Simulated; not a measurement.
## O_i (8-fold void) (0) in a 80-atom cell of Al2O3 (R-3c)

Aim: the structure, spin and electronic states of O_i (8-fold void) in Al2O3 (R-3c) with charge 0. The model is a cell of 80 host atoms with 1 O put in.

Calculated with an electronic-structure code; plane-wave PAW DFT, PBEsol; relaxation and single points of a defect supercell.

## (1) Set-up

The cell holds 81 atoms: 32 Al and 49 O. Its edges and angles: a = 10.280 Å, b = 10.280 Å, c = 10.280 Å, α = 55.3°, β = 55.3°, γ = 55.3°. It derives from Al2O3 (space group R-3c). Nearest the centre at fractional (0.495, 0.496, 0.009): O81 at 0.00 Å, Al63 at 1.93 Å, Al12 at 1.93 Å, O47 at 1.93 Å, O10 at 1.93 Å, O59 at 1.98 Å, O28 at 1.99 Å, O75 at 2.04 Å.

Screening for the image-charge correction: ε∞ = (3.30, 3.30, 3.26), ε0 = (9.72, 9.72, 11.81), from a response run on this crystal (DFPT, PBEsol) at that run's own cell.

The cell's shortest repeat is 9.5 Å.

The run is spin-polarised, with the moment locked to 2 μB.

## (2) Geometry, PBEsol

Each atom starts 0.05 Å or so off its site in a random direction. Forces are taken at one point at (¼, ¼, ¼). The moment is locked at 2 μB to get this spin state; other moments, where tried, are runs of their own.

File q0_M2.relax/input.yaml:

```yaml
crystal:
  lattice:
    - [4.77386743, 2.75619364, 8.67653806]
    - [-4.77386743, 2.75619364, 8.67653806]
    - [0.0, -5.51238729, 8.67653806]
  atoms:
    - { symbol: Al, position: [0.32396044, 0.32396044, 0.32396044] }
    - { symbol: Al, position: [0.42603956, 0.42603956, 0.42603956] }
    - { symbol: Al, position: [0.07396044, 0.07396044, 0.07396044] }
    - { symbol: Al, position: [0.17603956, 0.17603956, 0.17603956] }
    - { symbol: O, position: [0.22207012, 0.02792988, 0.375] }
    - { symbol: O, position: [0.47207012, 0.125, 0.27792988] }
    - { symbol: O, position: [0.02792988, 0.375, 0.22207012] }
    - { symbol: O, position: [0.375, 0.22207012, 0.02792988] }
    - { symbol: O, position: [0.125, 0.27792988, 0.47207012] }
    - { symbol: O, position: [0.27792988, 0.47207012, 0.125] }
    - { symbol: Al, position: [0.32396044, 0.32396044, 0.82396044] }
    - { symbol: Al, position: [0.42603956, 0.42603956, 0.92603956] }
    - { symbol: Al, position: [0.07396044, 0.07396044, 0.57396044] }
    - { symbol: Al, position: [0.17603956, 0.17603956, 0.67603956] }
    - { symbol: O, position: [0.22207012, 0.02792988, 0.875] }
    - { symbol: O, position: [0.47207012, 0.125, 0.77792988] }
    - { symbol: O, position: [0.02792988, 0.375, 0.72207012] }
    - { symbol: O, position: [0.375, 0.22207012, 0.52792988] }
    - { symbol: O, position: [0.125, 0.27792988, 0.97207012] }
    - { symbol: O, position: [0.27792988, 0.47207012, 0.625] }
    - { symbol: Al, position: [0.32396044, 0.82396044, 0.32396044] }
    - { symbol: Al, position: [0.42603956, 0.92603956, 0.42603956] }
    - { symbol: Al, position: [0.07396044, 0.57396044, 0.07396044] }
    - { symbol: Al, position: [0.17603956, 0.67603956, 0.17603956] }
    - { symbol: O, position: [0.22207012, 0.52792988, 0.375] }
    - { symbol: O, position: [0.47207012, 0.625, 0.27792988] }
    - { symbol: O, position: [0.02792988, 0.875, 0.22207012] }
    - { symbol: O, position: [0.375, 0.72207012, 0.02792988] }
    - { symbol: O, position: [0.125, 0.77792988, 0.47207012] }
    - { symbol: O, position: [0.27792988, 0.97207012, 0.125] }
    - { symbol: Al, position: [0.32396044, 0.82396044, 0.82396044] }
    - { symbol: Al, position: [0.42603956, 0.92603956, 0.92603956] }
    - { symbol: Al, position: [0.07396044, 0.57396044, 0.57396044] }
    - { symbol: Al, position: [0.17603956, 0.67603956, 0.67603956] }
    - { symbol: O, position: [0.22207012, 0.52792988, 0.875] }
    - { symbol: O, position: [0.47207012, 0.625, 0.77792988] }
    - { symbol: O, position: [0.02792988, 0.875, 0.72207012] }
    - { symbol: O, position: [0.375, 0.72207012, 0.52792988] }
    - { symbol: O, position: [0.125, 0.77792988, 0.97207012] }
    - { symbol: O, position: [0.27792988, 0.97207012, 0.625] }
    - { symbol: Al, position: [0.82396044, 0.32396044, 0.32396044] }
    - { symbol: Al, position: [0.92603956, 0.42603956, 0.42603956] }
    - { symbol: Al, position: [0.57396044, 0.07396044, 0.07396044] }
    - { symbol: Al, position: [0.67603956, 0.17603956, 0.17603956] }
    - { symbol: O, position: [0.72207012, 0.02792988, 0.375] }
    - { symbol: O, position: [0.97207012, 0.125, 0.27792988] }
    - { symbol: O, position: [0.52792988, 0.375, 0.22207012] }
    - { symbol: O, position: [0.875, 0.22207012, 0.02792988] }
    - { symbol: O, position: [0.625, 0.27792988, 0.47207012] }
    - { symbol: O, position: [0.77792988, 0.47207012, 0.125] }
    - { symbol: Al, position: [0.82396044, 0.32396044, 0.82396044] }
    - { symbol: Al, position: [0.92603956, 0.42603956, 0.92603956] }
    - { symbol: Al, position: [0.57396044, 0.07396044, 0.57396044] }
    - { symbol: Al, position: [0.67603956, 0.17603956, 0.67603956] }
    - { symbol: O, position: [0.72207012, 0.02792988, 0.875] }
    - { symbol: O, position: [0.97207012, 0.125, 0.77792988] }
    - { symbol: O, position: [0.52792988, 0.375, 0.72207012] }
    - { symbol: O, position: [0.875, 0.22207012, 0.52792988] }
    - { symbol: O, position: [0.625, 0.27792988, 0.97207012] }
    - { symbol: O, position: [0.77792988, 0.47207012, 0.625] }
    - { symbol: Al, position: [0.82396044, 0.82396044, 0.32396044] }
    - { symbol: Al, position: [0.92603956, 0.92603956, 0.42603956] }
    - { symbol: Al, position: [0.57396044, 0.57396044, 0.07396044] }
    - { symbol: Al, position: [0.67603956, 0.67603956, 0.17603956] }
    - { symbol: O, position: [0.72207012, 0.52792988, 0.375] }
    - { symbol: O, position: [0.97207012, 0.625, 0.27792988] }
    - { symbol: O, position: [0.52792988, 0.875, 0.22207012] }
    - { symbol: O, position: [0.875, 0.72207012, 0.02792988] }
    - { symbol: O, position: [0.625, 0.77792988, 0.47207012] }
    - { symbol: O, position: [0.77792988, 0.97207012, 0.125] }
    - { symbol: Al, position: [0.82396044, 0.82396044, 0.82396044] }
    - { symbol: Al, position: [0.92603956, 0.92603956, 0.92603956] }
    - { symbol: Al, position: [0.57396044, 0.57396044, 0.57396044] }
    - { symbol: Al, position: [0.67603956, 0.67603956, 0.67603956] }
    - { symbol: O, position: [0.72207012, 0.52792988, 0.875] }
    - { symbol: O, position: [0.97207012, 0.625, 0.77792988] }
    - { symbol: O, position: [0.52792988, 0.875, 0.72207012] }
    - { symbol: O, position: [0.875, 0.72207012, 0.52792988] }
    - { symbol: O, position: [0.625, 0.77792988, 0.97207012] }
    - { symbol: O, position: [0.77792988, 0.97207012, 0.625] }
    - { symbol: O, position: [0.494839, 0.495925, 0.009237] }
  host:
    repeats: [2, 2, 2]
    atoms:
      - { symbol: Al, position: [0.64792089, 0.64792089, 0.64792089] }
      - { symbol: Al, position: [0.85207911, 0.85207911, 0.85207911] }
      # ... 8 more atoms of the perfect host
basis:
  ecutwfc: 420
  xc_grid: 2
hamiltonian:
  xc: pbesol
kpoints:
  mp_grid: { grid: [1, 1, 1], shift: [0.25, 0.25, 0.25] }
magnetization:
  spin_polarized: true
  initial_magnetization: 2
  spin_locking: { lock_magnetization: hard }
scf:
  occupations: { method: fixed }
  max_iter: 80
output:
  forces: true
  charged_corrections:
    epsilon: [3.3, 3.3, 3.26]
    static_epsilon: [9.72, 9.72, 11.81]
    defect_position: [0.494839, 0.495925, 0.009237]
relax:
  f_tol: 0.02
  max_steps: 80
  random_displacement: { amplitude: 0.05, seed: 7958 }
checkpoint:
  write: "../q0_M2.relax.run"
  compress: false
  write_wavefunctions: true
  write_every: 100000
```

The run is started by

```bash
dft run input.yaml --threads 8 --pin off --max-ram 22609MiB --backend cpu --events-out ev --progress --plain --runs-dir out
```

Numbers of over 12 decimals in the logs are rounded to 6 here.

What it wrote:

```text
[... repeated set-up lines and file paths are left out, and long positions are rounded to six places ...]
Engine: dft, aarch64-unknown-linux-gnu
Pseudopotentials: kind: paw
Pseudopotential: Al, paw, valence charge 3, recommended cutoff 420 eV (normal), Al.paw
Pseudopotential: O, paw, valence charge 6, recommended cutoff 420 eV (normal), O.paw
Functional definition: PBEsol
  exchange = pbesol_x
  correlation = pbesol_c
Crystal: 81 atoms, lattice volume = 684.980 Å³
Basis set: ecut = 420 eV, 13367 PW (Γ), exchange–correlation on 144×144×144 points (8 copies of the dense FFT grid, shifted against one another)
Bands: 277, of which v1, the nominal top of the filled ones, is band 195 counted from 1 (194 counted from 0)
Symmetry: 1 space group operations
k-points: 1
Non-local potential: Al, projectors of the file, l = 0: 2, l = 1: 2, l = 2: 1
Non-local potential: O, projectors of the file, l = 0: 2, l = 1: 2, l = 2: 1
PAW form: soft (Blöchl's): semilocal exchange-correlation on the pseudo side does not see the compensation charge
PAW frozen core: Al, regenerated for the run's functional, and the local potential with it (the file was generated under x = pbe(κ = 0.804, μ = 0.219515), c = pbe(β = 0.066725))
PAW frozen core: O, regenerated for the run's functional, and the local potential with it (the file was generated under x = pbe(κ = 0.804, μ = 0.219515), c = pbe(β = 0.066725))
PAW one-centre angular grid: Al, 110 points (default); XC on 64 Gauss nodes
PAW one-centre angular grid: O, 110 points (default); XC on 64 Gauss nodes
Initial density: superposition of atomic densities (chi_scale 0.1, normalization cell, long waves kept (reshape's long-wave potential 0.20 eV rms))
Starting moments: Σ|m| = 2 μB on 81 of 81 sites
Initial wavefunctions: pseudopotential atomic-orbital guess
Functional: x = pbesol(κ = 0.804, μ = 0.123457), c = pbesol(β = 0.046)
SCF iter   1: F=—  HF=-44407.084304 eV  |F-HF|=—  |Δ(HF+E_count)|=         —  Δρ=6.40e-2 (↑6.05e-2 ↓6.40e-2)  dr2=9.27e1  dr2_m=2.47e0  M=2.000 μB ∫|m|=2.048 μB  β_m=0.30  ethr=3.10e-3  ⟨swp⟩=5.0  Hψ=1676  notcnv=0  defer=158
preconditioner: auto → Resta (q_TF=auto, 2.484 Å⁻¹)  ε∞=3.4  [insulator: Δε(μ)=1.157 eV  Ē_g=18.252 eV  n_scr=174 (ndim 8)  ℏωp=28.0 eV  f_vac=0.000  ε∞_Penn≈3.4]
spin=Collinear: Resta preconditioning applied to the charge; magnetization (m = ρ↑ − ρ↓) channel mixes plain (no charge-response kernel on spin).
SCF iter   2: F=—  HF=-44386.265004 eV  |F-HF|=—  |Δ(HF+E_count)|=    2.08e1  Δρ=3.24e-2 (↑3.17e-2 ↓3.24e-2)  dr2=2.28e1  dr2_m=1.17e0  M=2.000 μB ∫|m|=2.037 μB  β_m=0.43  ethr=3.10e-3  ⟨swp⟩=2.0  Hψ=943  notcnv=0  defer=160
SCF iter   3: F=—  HF=-44380.463421 eV  |F-HF|=—  |Δ(HF+E_count)|=    5.80e0  Δρ=1.43e-2 (↑1.37e-2 ↓1.43e-2)  dr2=2.21e0  dr2_m=2.20e-1  M=2.000 μB ∫|m|=2.059 μB  β_m=0.67  ethr=3.10e-3  ⟨swp⟩=2.0  Hψ=867  notcnv=0  defer=159
SCF iter   4: F=—  HF=-44380.205564 eV  |F-HF|=—  |Δ(HF+E_count)|=   2.58e-1  Δρ=4.52e-3 (↑3.49e-3 ↓4.52e-3)  dr2=3.28e-1  dr2_m=7.61e-3  M=2.000 μB ∫|m|=2.096 μB  β_m=0.56  ethr=5.67e-4  ⟨swp⟩=2.5  Hψ=877  notcnv=0  defer=160
SCF iter   5: F=—  HF=-44380.138593 eV  |F-HF|=—  |Δ(HF+E_count)|=   6.70e-2  Δρ=7.22e-4 (↑7.12e-4 ↓7.22e-4)  dr2=7.43e-3  dr2_m=2.16e-4  M=2.000 μB ∫|m|=2.103 μB  β_m=0.70  ethr=8.42e-5  ⟨swp⟩=2.5  Hψ=918  notcnv=0  defer=160
SCF iter   6: F=—  HF=-44380.143562 eV  |F-HF|=—  |Δ(HF+E_count)|=   4.97e-3  Δρ=3.37e-4 (↑2.89e-4 ↓3.37e-4)  dr2=1.60e-3  dr2_m=4.51e-5  M=2.000 μB ∫|m|=2.105 μB  β_m=0.78  ethr=1.90e-6  ⟨swp⟩=2.0  Hψ=706  notcnv=0  defer=160
SCF iter   7: F=—  HF=-44380.144363 eV  |F-HF|=—  |Δ(HF+E_count)|=   8.01e-4  Δρ=2.03e-4 (↑1.44e-4 ↓2.03e-4)  dr2=6.12e-4  dr2_m=1.66e-5  M=2.000 μB ∫|m|=2.106 μB  β_m=0.67  ethr=4.10e-7  ⟨swp⟩=2.0  Hψ=795  notcnv=0  defer=160
SCF iter   8: F=—  HF=-44380.144304 eV  |F-HF|=—  |Δ(HF+E_count)|=   5.87e-5  Δρ=3.33e-5 (↑3.24e-5 ↓3.33e-5)  dr2=2.77e-5  dr2_m=5.29e-7  M=2.000 μB ∫|m|=2.106 μB  β_m=0.78  ethr=1.57e-7  ⟨swp⟩=2.0  Hψ=767  notcnv=0  defer=160
SCF iter   9: F=-44380.144309 eV  HF=-44380.144314 eV  |F-HF|=5.27e-6  |Δ(HF+E_count)|=   1.01e-5  Δρ=2.10e-5 (↑2.03e-5 ↓2.10e-5)  dr2=8.79e-6  dr2_m=5.19e-8  M=2.000 μB ∫|m|=2.106 μB  ethr=2.56e-9  ⟨swp⟩=4.0  Hψ=1400  notcnv=0
SCF 1 converged in 9 iterations: F = -44380.144309 eV  dr2 = 8.79e-6
  greatest PAW one-centre occupation: 0.909 electrons in one spin orbital (limit 2), on the O atom at site 80 (counted from 0), in its partial waves of l = 0
relax step   1: F+E_penalty+E_count = -44380.14430882 eV  Δ(F+E_penalty+E_count) = +0.000e0 eV  max|allowed force component| = 3.243e0 eV/Å  Δτ_max = 0.0000 Å  (9 SCF iters, dr2 threshold 1.00e-5 eV, accepted)
[... the SCF cycles and remarks between the steps are left out from here to the last step ...]
relax step   2: F+E_penalty+E_count = -44382.52799451 eV  Δ(F+E_penalty+E_count) = -2.384e0 eV  max|allowed force component| = 1.279e0 eV/Å  Δτ_max = 0.1097 Å  (6 SCF iters, dr2 threshold 1.00e-4 eV, accepted)
relax step   3: F+E_penalty+E_count = -44383.48321282 eV  Δ(F+E_penalty+E_count) = -9.552e-1 eV  max|allowed force component| = 1.457e-1 eV/Å  Δτ_max = 0.1265 Å  (6 SCF iters, dr2 threshold 1.00e-4 eV, accepted)
relax step   4: F+E_penalty+E_count = -44383.49585738 eV  Δ(F+E_penalty+E_count) = -1.264e-2 eV  max|allowed force component| = 6.835e-2 eV/Å  Δτ_max = 0.0187 Å  (6 SCF iters, dr2 threshold 1.33e-6 eV, accepted)
SCF iter   1: F=—  HF=-44383.496605 eV  |F-HF|=—  |Δ(HF+E_count)|=         —  Δρ=5.20e-4 (↑2.84e-4 ↓5.20e-4)  dr2=1.12e-3  dr2_m=7.21e-4  M=2.000 μB ∫|m|=2.144 μB  β_m=0.30  ethr=2.08e-6  ⟨swp⟩=4.0  Hψ=1084  notcnv=0  defer=160
SCF iter   2: F=—  HF=-44383.496655 eV  |F-HF|=—  |Δ(HF+E_count)|=   5.08e-5  Δρ=3.44e-4 (↑2.11e-4 ↓3.44e-4)  dr2=4.03e-4  dr2_m=3.64e-4  M=2.000 μB ∫|m|=2.144 μB  β_m=0.56  ethr=2.87e-7  ⟨swp⟩=2.0  Hψ=719  notcnv=0  defer=157
SCF iter   3: F=—  HF=-44383.496796 eV  |F-HF|=—  |Δ(HF+E_count)|=   1.40e-4  Δρ=1.21e-4 (↑5.29e-5 ↓1.21e-4)  dr2=7.89e-5  dr2_m=3.31e-5  M=2.000 μB ∫|m|=2.144 μB  β_m=0.55  ethr=1.03e-7  ⟨swp⟩=2.0  Hψ=790  notcnv=0  defer=156
SCF iter   4: F=—  HF=-44383.497297 eV  |F-HF|=—  |Δ(HF+E_count)|=   5.01e-4  Δρ=1.89e-5 (↑1.49e-5 ↓1.89e-5)  dr2=2.63e-6  dr2_m=7.35e-7  M=2.000 μB ∫|m|=2.144 μB  β_m=0.73  ethr=2.02e-8  ⟨swp⟩=2.0  Hψ=786  notcnv=0  defer=156
SCF iter   5: F=—  HF=-44383.497297 eV  |F-HF|=—  |Δ(HF+E_count)|=   4.45e-8  Δρ=7.26e-6 (↑5.07e-6 ↓7.26e-6)  dr2=7.15e-7  dr2_m=5.05e-8  M=2.000 μB ∫|m|=2.144 μB  β_m=0.66  ethr=6.74e-10  ⟨swp⟩=2.0  Hψ=788  notcnv=0  defer=156
SCF iter   6: F=-44383.497297 eV  HF=-44383.497297 eV  |F-HF|=1.71e-8  |Δ(HF+E_count)|=   1.40e-7  Δρ=1.90e-6 (↑1.53e-6 ↓1.90e-6)  dr2=4.16e-8  dr2_m=5.63e-9  M=2.000 μB ∫|m|=2.144 μB  ethr=2.56e-11  ⟨swp⟩=2.0  Hψ=1616  notcnv=0
SCF 5 converged in 6 iterations: F = -44383.497297 eV  dr2 = 4.16e-8
relax step   5: F+E_penalty+E_count = -44383.49729678 eV  Δ(F+E_penalty+E_count) = -1.439e-3 eV  max|allowed force component| = 8.994e-3 eV/Å  Δτ_max = 0.0069 Å  (6 SCF iters, accepted)
NSCF: frozen V_eff on 1 k-points
the band table was solved once a step of the walk had ended and its energy, with any forces and stress, was formed, with the checks that follow a solve (2878 applications of the Hamiltonian). They found nothing against the state; [...]
SCF converged after 6 iterations
Stability checked in part: among states of this total moment the steps that led to this state did not find it unstable. No probe was made; neither looks for a lower state of another moment (fixed_total_moment; see scf.lower_state_search)
Magnetization: 2.0000 μB (196.0000 up, 194.0000 down)
Absolute magnetization: 2.1451 μB (∫|ρ↑−ρ↓|, with the PAW one-centre terms)
Spin contamination: 0.0051 ħ² per cell (⟨S²⟩ above its minimum at these occupations)
Per-site moments (μB) at R_I (Å): [(-0.000383814, 0.763653), (0.000794007, 0.761677), (-6.713213820979894e-6, 0.766632), [... 78 left out ...]
Free energy (F): -44383.497297 eV
Harris-Foulkes:  -44383.497297 eV  (|F-HF|=1.71e-8)
Internal energy: -44383.497297 eV  (E = F + TS)
E sigma→0 (E₀):  -44383.497297 eV
Fermi energy:    8.623501 (↑ 8.332613, ↓ 8.623501) eV
--- Per-component energies (eV) ---
  E_band       = 517.477445
  E_kinetic    = 9611.594160
  E_local      = -16054.655978  (includes V_loc(G=0)·N_el)
  E_nonlocal   = 2663.838924
  E_hartree    = 5917.466425
  E_xc         = -4921.621848
  E_vxc        = -5637.141226  (∫ρ·V_xc dr)
  E_paw        = -22047.540654  (= ΣΔE_a)
  E_vpaw       = -1901.214587  (= ΣTr[D̂ρ^β])
  E_aug_tail   = 0.123548  (compensation charges beyond the density's cutoff)
  E_ewald      = -19555.043429
  E_core_change = 2.341556  (= ΣΔE_core)
  E_smearing   = -0.000000  (= −TS)
  E_closure    = -0.000000  (closes the sum)
  Σ components = -44383.497297   (vs F -44383.497297, Δ=0.00e0)
--- Forces (eV/Å), atoms counted from 1 ---
  atom   1  Al    -0.00375476     0.00034560    -0.00351839
  atom   2  Al    -0.00290186     0.00130332     0.00359119
  [... 7 atoms left out ...]
  atom  10  O      0.00101025    -0.00121613    -0.00142871
  [... 1 atom left out ...]
  atom  12  Al    -0.00326253    -0.00483449     0.00899526
  [... 15 atoms left out ...]
  atom  28  O      0.00273838    -0.00349279    -0.00024585
  [... 7 atoms left out ...]
  atom  36  O      0.00436287     0.00086067    -0.00070238
  [... 10 atoms left out ...]
  atom  47  O     -0.00138988     0.00128246    -0.00276615
  [... 11 atoms left out ...]
  atom  59  O     -0.00182345     0.00181066     0.00339711
  [... 3 atoms left out ...]
  atom  63  Al     0.00350242    -0.00289797    -0.00530358
  [... 11 atoms left out ...]
  atom  75  O      0.00202747     0.00250601    -0.00095114
  [... 5 atoms left out ...]
  atom  81  O     -0.00149844    -0.00229842     0.00391235
  max |Σ_I F_I| component: 9.66e-5 eV/Å
--- Band table (eV) ---
  k-point 0 ↑: bands = ["-11.8056", "-11.1592", "-10.7678", "-10.4730", [... 269 left out ...] "20.7376", "20.8390", "20.8401", "20.8974"]
  k-point 0 ↓: bands = ["-11.4918", "-10.9542", "-10.5415", "-10.4309", [... 269 left out ...] "20.7476", "20.8510", "20.8522", "20.9016"]
--- Relaxed structure (5 steps of the walk, 5 accepted, 0 SCFs on fresh bases) ---
  F+E_penalty+E_count = -44383.49729678 eV   max|allowed force component| = 8.994e-3 eV/Å
  atoms:
    - { symbol: Al, position: [0.323147, 0.320124, 0.329144] }
    - { symbol: Al, position: [0.426196, 0.425113, 0.428535] }
    [... 7 atoms left out ...]
    - { symbol: O, position: [0.260739, 0.466176, 0.139391] }
    [... 1 atom left out ...]
    - { symbol: Al, position: [0.427766, 0.427704, 0.926771] }
    [... 15 atoms left out ...]
    - { symbol: O, position: [0.359741, 0.739326, 0.032965] }
    [... 7 atoms left out ...]
    - { symbol: O, position: [0.466033, 0.640378, 0.759806] }
    [... 10 atoms left out ...]
    - { symbol: O, position: [0.533898, 0.359757, 0.238369] }
    [... 11 atoms left out ...]
    - { symbol: O, position: [0.640326, 0.260569, 0.965237] }
    [... 3 atoms left out ...]
    - { symbol: Al, position: [0.572089, 0.572257, 0.071348] }
    [... 11 atoms left out ...]
    - { symbol: O, position: [0.739116, 0.533858, 0.858971] }
    [... 5 atoms left out ...]
    - { symbol: O, position: [0.499924, 0.499883, -0.000989] }
```

Wall time 51 s (8 threads of Arm Neoverse V2, shared host); peak memory 2.4 GiB.

The steps of the relaxation:

```tsv
step	energy less that of the first step (eV)	largest force component (eV/Å)
1	0.0000	3.2428
2	-2.3837	1.2790
3	-3.3389	0.1457
4	-3.3515	0.0684
5	-3.3530	0.0090
```

The atoms that moved most (Å, from the sites as typed, ahead of the random displacement, the mean shift of all atoms taken out):

```tsv
atom	dx	dy	dz	length
O59	0.156	0.026	-0.069	0.173
O47	0.101	-0.121	0.069	0.172
O28	-0.155	-0.028	0.069	0.172
O10	-0.054	-0.149	-0.068	0.172
O36	-0.102	0.120	-0.068	0.172
O75	0.053	0.146	0.068	0.170
O81	0.005	0.076	-0.002	0.076
Al1	0.014	-0.047	0.012	0.051
```

The largest force component ends at 0.0090 eV/Å, within the tolerance of 0.02 eV/Å. The energy fell by 3.35 eV, counted from the randomly displaced start.

Neighbours of O81 at the end:

```tsv
atom	distance (Å)
Al12	1.879
Al63	1.882
O10	2.148
O36	2.149
O59	2.149
O75	2.149
O47	2.151
O28	2.151
```

(Continued in part 2 of 2.)

[Logs are printed without paths, hosts, clocks, repeated set-up lines and the standing remarks that a program may print on its own settings, such as how far it seeks lower states.]

[Hosts, paths, dates, database ids (printed as entryN), source tags and the programs' standing remarks are cut or masked in the printed files.]

[A defect's name tells the site on which it was built; relaxed atoms can leave that site.]

[For some hosts the program warned that the k-mesh of the response run may be too coarse for force constants and the static dielectric constant; such warnings are not shown here.]
